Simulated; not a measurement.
# Surface bands of Nb(110), 13 layers

Which states of Nb(110), 13 layers live at the surface?

Main program and level: unnamed code; plane-wave DFT, PBEsol, built-in PAW, in the first sound run; inputs show where later runs differ.

**Measured values to reproduce.**

“Anisotropic work function of elemental crystals” (2019, arxiv:1902.07811) quotes from earlier work for Nb (clean (110) face, a compiled value): work function (clean (110) face, a compiled value) 4.63 eV.

### Step 1. The structure

The cell holds 13 atoms: 13 Nb. Its edges and angles: a = 2.858 Å, b = 2.858 Å, c = 46.001 Å, α = 90.0°, β = 90.0°, γ = 70.5°. Vacuum lies along c.

### Step 2. Relaxation

The structure is relaxed first, because levels and dipoles at a surface follow the positions of the outer atoms.

input.yaml

```yaml
crystal:
  lattice:
    - [2.3334523779, -1.65, 0.0]
    - [2.3334523779, 1.65, 0.0]
    - [0.0, 0.0, 46.001428535]
  atoms:
    - { symbol: Nb, position: [0.0, 0.0, 0.1956460981] }
    - { symbol: Nb, position: [0.5, 0.5, 0.2463717484] }
    - { symbol: Nb, position: [0.0, 0.0, 0.2970973987] }
    - { symbol: Nb, position: [0.5, 0.5, 0.3478230491] }
    - { symbol: Nb, position: [0.0, 0.0, 0.3985486994] }
    - { symbol: Nb, position: [0.5, 0.5, 0.4492743497] }
    - { symbol: Nb, position: [0.0, 0.0, 0.5] }
    - { symbol: Nb, position: [0.5, 0.5, 0.5507256503] }
    - { symbol: Nb, position: [0.0, 0.0, 0.6014513006] }
    - { symbol: Nb, position: [0.5, 0.5, 0.6521769509] }
    - { symbol: Nb, position: [0.0, 0.0, 0.7029026013] }
    - { symbol: Nb, position: [0.5, 0.5, 0.7536282516] }
    - { symbol: Nb, position: [0.0, 0.0, 0.8043539019] }
kpoints:
  mp_grid: { grid: [14, 14, 1] }
hamiltonian:
  xc: pbesol
scf:
  occupations: { method: fermi_dirac, width: 0.1 }
  convergence: { dr2_threshold: 1.0e-08 }
efield:
  axis: 3
  dipole_correction: true
  ramp_position: 0.97
  ramp_width: 0.06
relax:
  f_tol: 0.01
  max_steps: 60
  constraints: [{ sites: [3, 4, 5, 6, 7, 8, 9] }]
output:
  write_potential: true
  write_density: true
  volumetric_format: npy
```

Command:

```console
dft run input.yaml --threads 4 --pin off --max-ram 12288MiB --backend cpu --events-out ev --progress --plain --runs-dir out
```

Numbers of over 12 decimals in the logs are rounded to 6 here.

The log of the run:

```text
Engine: dft, x86_64-unknown-linux-gnu
Pseudopotentials: kind: paw
Pseudopotential: Nb, paw, valence charge 13, recommended cutoff 420 eV (normal), Nb.paw
Functional definition: PBEsol
  exchange = pbesol_x
  correlation = pbesol_c
Crystal: 13 atoms, lattice volume = 354.229 Å³
Basis set: ecut = 420 eV, 6943 PW (Γ), exchange–correlation on 40×40×640 points (8 copies of the dense FFT grid, shifted against one another)
Bands: 102, of which v1, the nominal top of the filled ones, is band 85 counted from 1 (84 counted from 0)
Symmetry: 4 space group operations
k-points: 57 of 196
Non-local potential: Nb, projectors of the file, l = 0: 3, l = 1: 2, l = 2: 2, l = 3: 1
PAW form: soft (Blöchl's): semilocal exchange-correlation on the pseudo side does not see the compensation charge
PAW frozen core: Nb, regenerated for the run's functional, and the local potential with it (the file was generated under x = pbe(κ = 0.804, μ = 0.219515), c = pbe(β = 0.066725))
PAW one-centre angular grid: Nb, 590 points (default); XC on 64 Gauss nodes
Initial density: superposition of atomic densities (neutral atoms: chi_scale 0, normalization atom), corrected by the library's trained network
Initial wavefunctions: pseudopotential atomic-orbital guess
Functional: x = pbesol(κ = 0.804, μ = 0.123457), c = pbesol(β = 0.046)
SCF iter   1: F=—  HF=-58439.514658 eV  |F-HF|=—  |Δ(HF+E_count)|=         —  Δρ=2.10e-2  dr2=1.85e2  ethr=1.77e-3  p=0.000 e·Å  D=2.92e-13 V/Å  ΔV_dip=-0.00 eV  dr2_dipole=5.96e-6  V_vac-E_F(+/−)=5.35/5.35 eV  ⟨swp⟩=7.7  Hψ=26238  notcnv=0
efield: sawtooth ramp at fractional position 0.9700 (set: `efield.ramp_position`, or a place that a band, a saddle search or an elastic batch's reference lends), width 0.0600; the density the first Hamiltonian is built on has a dipole p = 0.000 e·Å; the dipole correction subtracts the counter field D = 2.92e-13 V/Å, which shifts the + side's vacuum level by -0.00 eV against the − side's; the planar-averaged density in the ramp window peaks in size at 4.8e-6 e/Å³
preconditioner: auto → LDOS  [metal: Δε(μ)=0.001 eV  Ē_g=3.553 eV  σ=0.100 eV  W_gap=0.00  n_scr=70 (ndim 8)  ℏωp=15.9 eV  f_vac=0.309  D(μ)=17.01/eV (n_scr^D=184)  β→1.0]
SCF iter   2: F=—  HF=-58438.795418 eV  |F-HF|=—  |Δ(HF+E_count)|=   7.19e-1  Δρ=3.25e-3  dr2=2.38e-1  ethr=1.77e-3  p=0.000 e·Å  D=1.80e-5 V/Å  ΔV_dip=-0.00 eV  dr2_dipole=1.90e-5  V_vac-E_F(+/−)=4.60/4.61 eV  ⟨swp⟩=3.1  Hψ=7593  notcnv=0  defer=24
SCF iter   3: F=—  HF=-58438.791472 eV  |F-HF|=—  |Δ(HF+E_count)|=   3.95e-3  Δρ=9.79e-4  dr2=2.02e-2  ethr=1.41e-4  p=0.000 e·Å  D=3.10e-6 V/Å  ΔV_dip=-0.00 eV  dr2_dipole=3.63e-9  V_vac-E_F(+/−)=4.68/4.68 eV  ⟨swp⟩=2.0  Hψ=7236  notcnv=0  defer=31
SCF iter   4: F=—  HF=-58438.791581 eV  |F-HF|=—  |Δ(HF+E_count)|=   1.09e-4  Δρ=3.98e-4  dr2=3.70e-3  ethr=1.20e-5  p=0.000 e·Å  D=1.89e-6 V/Å  ΔV_dip=-0.00 eV  dr2_dipole=4.66e-11  V_vac-E_F(+/−)=4.63/4.63 eV  ⟨swp⟩=2.2  Hψ=8221  notcnv=0  defer=31
SCF iter   5: F=—  HF=-58438.791282 eV  |F-HF|=—  |Δ(HF+E_count)|=   2.99e-4  Δρ=1.72e-4  dr2=7.29e-4  ethr=2.19e-6  p=0.000 e·Å  D=1.21e-6 V/Å  ΔV_dip=-0.00 eV  dr2_dipole=1.45e-9  V_vac-E_F(+/−)=4.64/4.64 eV  ⟨swp⟩=2.0  Hψ=7305  notcnv=0  defer=31
SCF iter   6: F=—  HF=-58438.791240 eV  |F-HF|=—  |Δ(HF+E_count)|=   4.18e-5  Δρ=3.59e-5  dr2=5.24e-5  ethr=4.31e-7  p=0.000 e·Å  D=6.43e-7 V/Å  ΔV_dip=-0.00 eV  dr2_dipole=1.81e-10  V_vac-E_F(+/−)=4.64/4.64 eV  ⟨swp⟩=1.9  Hψ=6794  notcnv=0  defer=31
SCF iter   7: F=—  HF=-58438.791242 eV  |F-HF|=—  |Δ(HF+E_count)|=   1.71e-6  Δρ=8.65e-6  dr2=8.90e-7  ethr=3.10e-8  p=0.000 e·Å  D=3.09e-7 V/Å  ΔV_dip=-0.00 eV  dr2_dipole=1.31e-11  V_vac-E_F(+/−)=4.64/4.64 eV  ⟨swp⟩=2.4  Hψ=9162  notcnv=0  defer=31
SCF iter   8: F=—  HF=-58438.790922 eV  |F-HF|=—  |Δ(HF+E_count)|=   3.20e-4  Δρ=5.34e-6  dr2=3.32e-7  ethr=5.27e-10  p=0.000 e·Å  D=1.12e-7 V/Å  ΔV_dip=-0.00 eV  dr2_dipole=3.40e-11  V_vac-E_F(+/−)=4.64/4.64 eV  ⟨swp⟩=2.9  Hψ=11018  notcnv=0  defer=25
SCF iter   9: F=—  HF=-58438.790922 eV  |F-HF|=—  |Δ(HF+E_count)|=   3.52e-8  Δρ=1.69e-6  dr2=2.56e-8  ethr=1.97e-10  p=0.000 e·Å  D=5.83e-8 V/Å  ΔV_dip=-0.00 eV  dr2_dipole=5.19e-12  V_vac-E_F(+/−)=4.64/4.64 eV  ⟨swp⟩=2.1  Hψ=8359  notcnv=0  defer=25
SCF iter  10: F=-58438.790922 eV  HF=-58438.790922 eV  |F-HF|=1.43e-9  |Δ(HF+E_count)|=   4.03e-9  Δρ=8.83e-7  dr2=4.97e-9  ethr=5.92e-12  p=0.000 e·Å  D=3.34e-8 V/Å  ΔV_dip=-0.00 eV  dr2_dipole=3.20e-12  V_vac-E_F(+/−)=4.64/4.64 eV  ⟨swp⟩=10.0  Hψ=42208  notcnv=0
SCF 1 converged in 10 iterations: F = -58438.790922 eV  dr2 = 4.97e-9
  greatest PAW one-centre occupation: 0.998 electrons in one spin orbital (limit 2), on the Nb atom at site 11 (counted from 0), in its partial waves of l = 0
relax step   1: F+E_penalty+E_count = -58438.79092235 eV  Δ(F+E_penalty+E_count) = +0.000e0 eV  max|allowed force component| = 6.027e-1 eV/Å  Δτ_max = 0.0000 Å  (10 SCF iters, accepted)
Initial density: handed on by an earlier stage of this run
Initial wavefunctions: those handed on with the density
iter 1 solved again at ethr=1.47e-3 eV; its pass at ethr=3.10e-3 eV (dr2=2.48e0 eV) is discarded
SCF iter   1: F=—  HF=-58439.026297 eV  |F-HF|=—  |Δ(HF+E_count)|=         —  Δρ=1.17e-2  dr2=2.97e0  ethr=1.47e-3  p=0.000 e·Å  D=3.34e-8 V/Å  ΔV_dip=-0.00 eV  dr2_dipole=5.42e-11  V_vac-E_F(+/−)=4.66/4.66 eV  ⟨swp⟩=1.2  Hψ=19026  notcnv=0  defer=29
efield: sawtooth ramp at fractional position 0.9700 (set: `efield.ramp_position`, or a place that a band, a saddle search or an elastic batch's reference lends), width 0.0600; the density the first Hamiltonian is built on has a dipole p = 0.000 e·Å; the dipole correction subtracts the counter field D = 3.34e-8 V/Å, which shifts the + side's vacuum level by -0.00 eV against the − side's; the planar-averaged density in the ramp window peaks in size at 1.4e-6 e/Å³
preconditioner: auto → LDOS  [metal: Δε(μ)=0.003 eV  Ē_g=3.555 eV  σ=0.100 eV  W_gap=0.01  n_scr=70 (ndim 8)  ℏωp=15.9 eV  f_vac=0.318  D(μ)=18.91/eV (n_scr^D=214)  β→1.0]
SCF iter   2: F=—  HF=-58438.903299 eV  |F-HF|=—  |Δ(HF+E_count)|=   1.23e-1  Δρ=4.74e-3  dr2=3.90e-1  ethr=1.47e-3  p=-0.000 e·Å  D=-3.15e-7 V/Å  ΔV_dip=0.00 eV  dr2_dipole=5.53e-10  V_vac-E_F(+/−)=4.41/4.41 eV  ⟨swp⟩=3.4  Hψ=9293  notcnv=0  defer=30
SCF iter   3: F=—  HF=-58438.877722 eV  |F-HF|=—  |Δ(HF+E_count)|=   2.56e-2  Δρ=2.08e-3  dr2=6.26e-2  ethr=2.31e-4  p=-0.000 e·Å  D=-1.48e-7 V/Å  ΔV_dip=0.00 eV  dr2_dipole=2.73e-10  V_vac-E_F(+/−)=4.55/4.55 eV  ⟨swp⟩=2.5  Hψ=10280  notcnv=0  defer=30
[...]
SCF iter   9: F=—  HF=-58438.907997 eV  |F-HF|=—  |Δ(HF+E_count)|=   2.03e-9  Δρ=9.94e-7  dr2=1.03e-8  ethr=5.92e-12  p=0.000 e·Å  D=2.11e-9 V/Å  ΔV_dip=-0.00 eV  dr2_dipole=1.05e-11  V_vac-E_F(+/−)=4.57/4.57 eV  ⟨swp⟩=10.1  Hψ=42869  notcnv=0
SCF iter  10: F=-58438.907997 eV  HF=-58438.907997 eV  |F-HF|=1.05e-9  |Δ(HF+E_count)|=   9.23e-9  Δρ=3.27e-7  dr2=1.07e-9  ethr=5.92e-12  p=-0.000 e·Å  D=-1.96e-10 V/Å  ΔV_dip=0.00 eV  dr2_dipole=1.52e-13  V_vac-E_F(+/−)=4.57/4.57 eV  ⟨swp⟩=8.8  Hψ=35879  notcnv=0
SCF 3 converged in 10 iterations: F = -58438.907997 eV  dr2 = 1.07e-9
  greatest PAW one-centre occupation: 0.998 electrons in one spin orbital (limit 2), on the Nb atom at site 1 (counted from 0), in its partial waves of l = 0
relax step   3: F+E_penalty+E_count = -58438.90799659 eV  Δ(F+E_penalty+E_count) = -3.983e-2 eV  max|allowed force component| = 2.663e-2 eV/Å  Δτ_max = 0.1132 Å  (10 SCF iters, accepted)
[...]
relax step   4: F+E_penalty+E_count = -58438.90824325 eV  Δ(F+E_penalty+E_count) = -2.467e-4 eV  max|allowed force component| = 1.615e-2 eV/Å  Δτ_max = 0.0131 Å  (7 SCF iters, accepted)
SCF iter   1: F=—  HF=-58438.908684 eV  |F-HF|=—  |Δ(HF+E_count)|=         —  Δρ=2.30e-4  dr2=1.65e-3  ethr=8.83e-6  p=-0.000 e·Å  D=-5.23e-9 V/Å  ΔV_dip=0.00 eV  dr2_dipole=2.91e-11  V_vac-E_F(+/−)=4.57/4.57 eV  ⟨swp⟩=1.4  Hψ=7244  notcnv=0  defer=32
efield: sawtooth ramp at fractional position 0.9700 (set: `efield.ramp_position`, or a place that a band, a saddle search or an elastic batch's reference lends), width 0.0600; the density the first Hamiltonian is built on has a dipole p = -0.000 e·Å; the dipole correction subtracts the counter field D = -5.23e-9 V/Å, which shifts the + side's vacuum level by +0.00 eV against the − side's; the planar-averaged density in the ramp window peaks in size at 4.2e-7 e/Å³
preconditioner: auto → LDOS  [metal: Δε(μ)=0.004 eV  Ē_g=3.550 eV  σ=0.100 eV  W_gap=0.01  n_scr=70 (ndim 8)  ℏωp=15.9 eV  f_vac=0.322  D(μ)=18.77/eV (n_scr^D=206)  β→1.0]
SCF iter   2: F=—  HF=-58438.908629 eV  |F-HF|=—  |Δ(HF+E_count)|=   5.56e-5  Δρ=5.20e-5  dr2=2.01e-5  ethr=9.76e-7  p=0.000 e·Å  D=1.13e-9 V/Å  ΔV_dip=-0.00 eV  dr2_dipole=2.65e-13  V_vac-E_F(+/−)=4.57/4.57 eV  ⟨swp⟩=1.3  Hψ=6754  notcnv=0  defer=32
SCF iter   3: F=—  HF=-58438.908608 eV  |F-HF|=—  |Δ(HF+E_count)|=   2.03e-5  Δρ=2.97e-5  dr2=8.21e-6  ethr=1.19e-8  p=-0.000 e·Å  D=-1.08e-8 V/Å  ΔV_dip=0.00 eV  dr2_dipole=4.13e-13  V_vac-E_F(+/−)=4.57/4.57 eV  ⟨swp⟩=3.1  Hψ=11845  notcnv=0  defer=32
SCF iter   4: F=—  HF=-58438.908287 eV  |F-HF|=—  |Δ(HF+E_count)|=   3.21e-4  Δρ=8.13e-6  dr2=5.98e-7  ethr=4.86e-9  p=-0.000 e·Å  D=-5.35e-9 V/Å  ΔV_dip=0.00 eV  dr2_dipole=2.24e-11  V_vac-E_F(+/−)=4.57/4.57 eV  ⟨swp⟩=2.1  Hψ=9572  notcnv=0  defer=32
SCF iter   5: F=—  HF=-58438.908287 eV  |F-HF|=—  |Δ(HF+E_count)|=   2.48e-8  Δρ=1.83e-6  dr2=3.81e-8  ethr=3.54e-10  p=-0.000 e·Å  D=-3.31e-9 V/Å  ΔV_dip=0.00 eV  dr2_dipole=4.37e-12  V_vac-E_F(+/−)=4.57/4.57 eV  ⟨swp⟩=3.0  Hψ=10645  notcnv=0  defer=32
SCF iter   6: F=-58438.908287 eV  HF=-58438.908287 eV  |F-HF|=1.35e-9  |Δ(HF+E_count)|=   2.33e-8  Δρ=5.82e-7  dr2=3.05e-9  ethr=5.92e-12  p=-0.000 e·Å  D=-3.23e-10 V/Å  ΔV_dip=0.00 eV  dr2_dipole=4.40e-12  V_vac-E_F(+/−)=4.57/4.57 eV  ⟨swp⟩=9.7  Hψ=40233  notcnv=0
SCF 5 converged in 6 iterations: F = -58438.908287 eV  dr2 = 3.05e-9
relax step   5: F+E_penalty+E_count = -58438.90828736 eV  Δ(F+E_penalty+E_count) = -4.411e-5 eV  max|allowed force component| = 1.261e-4 eV/Å  Δτ_max = 0.0022 Å  (6 SCF iters, accepted)
NSCF: frozen V_eff on 57 k-points
the band table was solved once a step of the walk had ended and its energy, with any forces and stress, was formed, with the checks that follow a solve (26780 applications of the Hamiltonian). They found nothing against the state; the energy, forces and stress were not computed again (output.eigenvalues in the input reference)
WARN: The output density's exchange-correlation potential varies sharply where the density is thin. Do not read a vacuum level from v_tot or v_xc, or from such a field of the output density. On a cell that repeats whose density bears no net charge and no dipole along the vacuum's axis use v_es (v_loc + v_h of the components); under efield.dipole_correction with no amplitude use v_es + v_field, which holds any externa [...]
SCF converged after 6 iterations
Free energy (F): -58438.908287 eV
Harris-Foulkes:  -58438.908287 eV  (|F-HF|=1.35e-9)
Internal energy: -58438.298563 eV  (E = F + TS)
E sigma→0 (E₀):  -58438.603425 eV
Entropy (-TS):   -0.609725 eV (-46.902 meV/atom)
Fermi energy:    10.197379 eV
Dipole field:    D = 0.000002 V/Å  (p = 0.000004 e·Å, saw-weighted, corrected)
Work function:   Φ+ = 4.5711 eV   Φ− = 4.5712 eV
Levels:          The Fermi level and band energies are counted from a zero that moves with the ramp; work functions are not
--- Per-component energies (eV) ---
  E_band       = -2156.493269
  E_kinetic    = 5137.717751
  E_local      = -321507.619024  (includes V_loc(G=0)·N_el)
  E_nonlocal   = 1584.904727
  E_hartree    = 158403.644253
  E_xc         = -2267.136367
  E_vxc        = -2761.114265  (∫ρ·V_xc dr)
  E_paw        = -39232.384163  (= ΣΔE_a)
  E_vpaw       = -1417.674194  (= ΣTr[D̂ρ^β])
  E_aug_tail   = 0.000078  (compensation charges beyond the density's cutoff)
  E_efield     = 0.000000  (sawtooth field / dipole correction)
  E_vefield    = 0.000000  (∫n·V_field dr)
  E_ewald      = 139440.120966
  E_core_change = 2.453216  (= ΣΔE_core)
  E_smearing   = -0.609725  (= −TS)
  E_closure    = -0.000000  (closes the sum)
  Σ components = -58438.908287   (vs F -58438.908287, Δ=0.00e0)
--- Forces (eV/Å), atoms counted from 1 ---
  atom   1  Nb     0.00000000     0.00000000    -0.00002433
  atom   2  Nb     0.00000000     0.00000000    -0.00006302
  atom   3  Nb     0.00000000     0.00000000    -0.00012524
  atom   4  Nb     0.00000000     0.00000000     0.18912650
  atom   5  Nb     0.00000000     0.00000000     0.00773055
  atom   6  Nb     0.00000000     0.00000000     0.00349972
  atom   7  Nb     0.00000000     0.00000000    -0.00000080
  atom   8  Nb     0.00000000     0.00000000    -0.00349904
  atom   9  Nb     0.00000000     0.00000000    -0.00773049
  atom  10  Nb     0.00000000     0.00000000    -0.18912630
  atom  11  Nb     0.00000000     0.00000000     0.00012612
  atom  12  Nb     0.00000000     0.00000000     0.00006109
  atom  13  Nb     0.00000000     0.00000000     0.00002479
  max |Σ_I F_I| component: 4.64e-7 eV/Å
--- Band table (eV; the first three rows and the last of 57) ---
  k-point 0: bands = [... 81 lower, 10.4615, 10.4762, 10.4847, 10.4917, 10.5282, 10.5383, 10.5466, 10.5539, ... 13 higher]
  k-point 1: bands = [... 81 lower, 10.2695, 10.3396, 10.3873, 10.4514, 10.4665, 10.5692, 10.6120, 10.6523, ... 13 higher]
  k-point 2: bands = [... 81 lower, 10.0636, 10.1144, 10.1334, 10.2014, 10.2735, 10.3411, 10.4545, 10.8050, ... 13 higher]
  k-point 56: bands = [... 81 lower, 11.0036, 11.1174, 11.8407, 11.8680, 11.8984, 11.9178, 12.1341, 12.2916, ... 13 higher]
--- Relaxed structure (5 steps of the walk, 5 accepted, 0 SCFs on fresh bases) ---
  F+E_penalty+E_count = -58438.90828736 eV   max|allowed force component| = 1.261e-4 eV/Å
  atoms:
    - { symbol: Nb, position: [0.0, 0.0, 0.200927] }
    - { symbol: Nb, position: [0.5, 0.5, 0.248355] }
    - { symbol: Nb, position: [0.0, 0.0, 0.298532] }
    - { symbol: Nb, position: [0.5, 0.5, 0.3478230491] }
    - { symbol: Nb, position: [0.0, 0.0, 0.3985486994] }
    - { symbol: Nb, position: [0.5, 0.5, 0.4492743497] }
    - { symbol: Nb, position: [0.0, 0.0, 0.5] }
    - { symbol: Nb, position: [0.5, 0.5, 0.5507256503] }
    - { symbol: Nb, position: [0.0, 0.0, 0.6014513006] }
    - { symbol: Nb, position: [0.5, 0.5, 0.6521769509] }
    - { symbol: Nb, position: [0.0, 0.0, 0.701468] }
    - { symbol: Nb, position: [0.5, 0.5, 0.751645] }
    - { symbol: Nb, position: [0.0, 0.0, 0.799073] }
```

Run time: 2.7 min. Hardware: 4 threads of AMD EPYC 9R14 (Zen 4), shared host; peak memory 2.1 GiB.

The steps of the relaxation:

| step | energy less that of the first step (eV) | largest force component (eV/Å) |
| --- | --- | --- |
| 1 | 0.0000 | 0.6027 |
| 2 | -0.0772 | 0.4408 |
| 3 | -0.1171 | 0.0266 |
| 4 | -0.1173 | 0.0162 |
| 5 | -0.1174 | 0.0001 |

Forces are held to the 4 operations that the run works with; a distortion that breaks them can't arise in this run.

The atoms that moved most (Å):

| atom | dx | dy | dz | length |
| --- | --- | --- | --- | --- |
| Nb13 | 0.000 | 0.000 | -0.243 | 0.243 |
| Nb1 | 0.000 | 0.000 | 0.243 | 0.243 |
| Nb12 | 0.000 | 0.000 | -0.091 | 0.091 |
| Nb2 | 0.000 | 0.000 | 0.091 | 0.091 |
| Nb11 | 0.000 | 0.000 | -0.066 | 0.066 |
| Nb3 | 0.000 | 0.000 | 0.066 | 0.066 |

Final coordinates:

```cif
data_structure
_symmetry_space_group_name_H-M 'P 1'
_symmetry_Int_Tables_number 1
_cell_length_a 2.8579
_cell_length_b 2.8579
_cell_length_c 46.0014
_cell_angle_alpha 90.000
_cell_angle_beta 90.000
_cell_angle_gamma 70.529
_cell_volume 354.23
loop_
_atom_site_label
_atom_site_type_symbol
_atom_site_fract_x
_atom_site_fract_y
_atom_site_fract_z
_atom_site_occupancy
Nb1 Nb 0.00000 0.00000 0.20093 1
Nb2 Nb 0.50000 0.50000 0.24836 1
Nb3 Nb 0.00000 0.00000 0.29853 1
Nb4 Nb 0.50000 0.50000 0.34782 1
Nb5 Nb 0.00000 0.00000 0.39855 1
Nb6 Nb 0.50000 0.50000 0.44927 1
Nb7 Nb 0.00000 0.00000 0.50000 1
Nb8 Nb 0.50000 0.50000 0.55073 1
Nb9 Nb 0.00000 0.00000 0.60145 1
Nb10 Nb 0.50000 0.50000 0.65218 1
Nb11 Nb 0.00000 0.00000 0.70147 1
Nb12 Nb 0.50000 0.50000 0.75164 1
Nb13 Nb 0.00000 0.00000 0.79907 1
```

This step gave:

```
energy at zero smearing   : -58438.6034 eV
work function, upper face : 4.571 eV
```

The relaxation took 5 steps and lowered the energy by 0.12 eV; the largest force on the free atoms ends at 1.3e-4 eV/Å.

The work function of the upper face is 4.57 eV.

(Continued in part 2 of 3.)

[Logs are printed without paths, hosts, clocks, repeated set-up lines and the standing remarks that a program may print on its own settings, such as how far it seeks lower states.]

[Hosts, paths, dates, database ids (printed as entryN), source tags and the programs' standing remarks are cut or masked in the printed files.]

[Maps of the electrostatic potential energy from the program leave out the sawtooth potential of an applied field or a dipole correction, so their vacuum need not be flat; planar profiles and work functions include it.]
